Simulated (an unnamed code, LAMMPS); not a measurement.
# Which site? a vacancy of S in amorphous Cd12Hg24S36 (72 atoms): runs compared

At which site of amorphous Cd12Hg24S36 (72 atoms) does a vacancy of S cost least, and what about the site decides it?

Computed with the unnamed code: Kohn-Sham DFT, PBE, PAW (set soft_1, large core), plane waves.

## Step 1: The cell as built

The cell holds 72 atoms: 12 Cd, 24 Hg and 36 S. Cell: a = 12.348 Å, b = 12.348 Å, c = 12.348 Å, α = 90.0°, β = 90.0°, γ = 90.0°. 72 atoms (12 Cd, 24 Hg, 36 S) placed at random at 6.45 g/cm³, melted at 2500 K for 10 ps at fixed volume with the Stillinger-Weber II-VI potential (Zhou et al., Phys. Rev. B 88, 085309 (2013)). Quenched from 2500 K to 100 K at 1000 K/ps and fixed volume, held 5 ps, then minimised at fixed cell.

What the set-up can't give: The quench rate of 1000 K/ps is orders of magnitude faster than experiment, which tends to freeze in extra defects. The starting topology of bonds comes from the classical model, and needn't be the one that DFT or experiment would give. Sampling is at Γ alone, for a cell whose shortest periodic width is 12 Å. The levels lack spin–orbit coupling, which is large for the heavy elements here.

## Step 2: The reference run

The reference is a single point at the end of the relaxation.

Every defect cell starts from the geometry of this run and is relaxed in the fixed cell.

Its input, with most atom lines left out:

```yaml
crystal:
  lattice:
    - [12.3485, 0.0, 0.0]
    - [0.0, 12.3485, 0.0]
    - [0.0, 0.0, 12.3485]
  atoms:
    - { symbol: Cd, position: [0.40337, 0.58496, 0.28267] }
    - { symbol: Cd, position: [0.41881, 0.17058, 0.27772] }
    - { symbol: Cd, position: [0.68016, 0.32895, 0.21239] }
    - { symbol: Cd, position: [0.98125, 0.58407, 0.63636] }
    - { symbol: Cd, position: [0.13051, 0.1208, 0.07543] }
    - { symbol: Cd, position: [0.04016, 0.55228, 0.26689] }
    - { symbol: Cd, position: [0.76726, 0.74795, 0.68456] }
    [... atom lines 8 to 72 left out ...]
kpoints:
  mp_grid: { grid: [1, 1, 1] }
hamiltonian:
  xc: pbe
  pseudopotentials: { kind: paw, core: large, paw: { folder: soft_1 } }
scf:
  occupations: { method: gaussian, width: 0.05 }
output:
  forces: true
  stress: true
  populations: true
  dos:
    method: { smearing: { sigma: 0.1 } }
    de: 0.1
    projected: { site_lists: { Cd: [Cd], Hg: [Hg], S: [S] } }
  eigenvalues: true
  write_density: true
  write_potential: true
  volumetric_format: npy
```

| Property | Result |
| --- | --- |
| free energy per atom | -5497.2013 eV/atom |
| r.m.s. force component | 0.01193 eV/Å |
| pressure | 1.103 GPa |

Filled and empty levels are parted by 0.985 eV (at Γ alone); a semilocal functional tends to put such gaps too low. In a disordered cell it changes from sample to sample, and tail or defect levels can set it.

## Step 3: The runs

Each row is one run, on 4 threads of Arm Neoverse V2, shared host. The free energy is the program's total, comparable only between runs with the same functional, potentials and atoms.

| run | atoms | outcome | ionic steps, all passes | free energy (eV) | time | host memory (GiB) |
| --- | --- | --- | --- | --- | --- | --- |
| Single point at the start | 72 | converged | - | -395777.443 | 26 s | 2.7 |
| Relaxation | 72 | converged | 56 | -395798.496 | 13 min | 2.7 |
| Single point at the relaxed geometry | 72 | converged | - | -395798.496 | 36 s | 2.8 |
| Vacancy of S, site S59 | 71 | converged | 12 | -394896.570 | 4.7 min | 2.8 |
| Vacancy of S, site S70 | 71 | converged | 29 | -394896.000 | 10 min | 2.8 |
| Vacancy of S, site S38 | 71 | converged | 35 | -394896.685 | 12 min | 2.8 |
| Vacancy of S, site S52 | 71 | converged | 10 | -394896.219 | 3.4 min | 2.8 |

In some runs the program notes that potentials were chosen by core size.

The surroundings of site S38, the cheapest one, after relaxation: 10 atoms, nearest first, with positions taken from that point. Atoms keep their numbers of the cell before the removal, where the removed atom was number 38.

| atom | x | y | z | distance (Å) | bonds |
| --- | --- | --- | --- | --- | --- |
| Hg19 | 0.16 | 0.32 | -0.60 | 0.70 | 0 |
| Hg20 | -1.62 | 0.63 | 2.12 | 2.74 | 3 |
| S59 | 2.31 | -1.89 | -0.42 | 3.02 | 3 |
| Cd6 | -2.66 | -0.64 | -1.63 | 3.18 | 3 |
| S64 | -1.46 | 2.74 | 0.93 | 3.24 | 3 |
| S60 | -2.92 | -1.42 | 0.66 | 3.31 | 4 |
| S48 | 1.18 | -2.97 | 0.98 | 3.34 | 2 |
| Cd1 | 0.85 | -1.87 | -2.94 | 3.58 | 3 |
| S44 | 0.76 | 3.19 | -1.88 | 3.78 | 3 |
| Cd8 | 1.17 | 3.54 | 0.76 | 3.80 | 4 |

The column of bonds counts only the pairs S-S within 2.37 Å, S-Hg within 2.98 Å, S-Cd within 3.23 Å; other neighbours, such as metal atoms beside each other in a compound, aren't counted, and periodic images can show an atom twice.

## Step 4: The sites compared

All these cells hold the same atoms, so their energies can be compared with no chemical potential.

| site | neighbours | mean distance (Å) | atoms within 6 Å | energy over the best site (eV) | before relaxation (eV) | gain on relaxing (eV) |
| --- | --- | --- | --- | --- | --- | --- |
| S38 | Cd2Hg | 2.53 | 34 | 0.00 | 0.37 | 2.03 |
| S59 | S2 | 2.09 | 34 | 0.12 | 0.28 | 1.82 |
| S52 | Hg2 | 2.44 | 29 | 0.47 | 0.00 | 1.19 |
| S70 | Cd3Hg | 2.60 | 31 | 0.68 | 0.68 | 1.66 |

Neighbours are those of the relaxed host within 2.37 Å (S-S), 2.77 Å (S-Hg), 2.93 Å (S-Cd); other pairs aren't counted.

## Step 5: Outcome

The cheapest site is S38 (3 neighbours, Cd2Hg); the dearest, S70 (4 neighbours, Cd3Hg), costs 0.68 eV more. By coordination the energies over the best site are 0.12 to 0.47 eV with 2 neighbours, 0.00 eV with 3 neighbours and 0.68 eV with 4 neighbours. The chemistry differs between sites, which can decide the order more than coordination does: at S38 Hg moved to within 0.7 Å of the empty place. At S38 (largest move 2.4 Å) other atoms changed place, so the end state is more than the plain defect. Relaxation changes the order: the best site before relaxing was S52.

Caveats: Defects are neutral and interact with their images. The defect cells ran without spin polarisation, so cut bonds can't carry moments. In a disordered cell the relaxation can also rearrange atoms far from the site. Only 4 of the 36 S sites were tried; unless symmetry makes the others alike to these, a cheaper one may exist.

The DFT runs together took 44 min of wall time.

[Logs are printed without paths, hosts, clocks, repeated set-up lines and the standing remarks that a program may print on its own settings, such as how far it seeks lower states.]

[Hosts, paths, dates, database ids (printed as entryN), source tags and the programs' standing remarks are cut or masked in the printed files.]
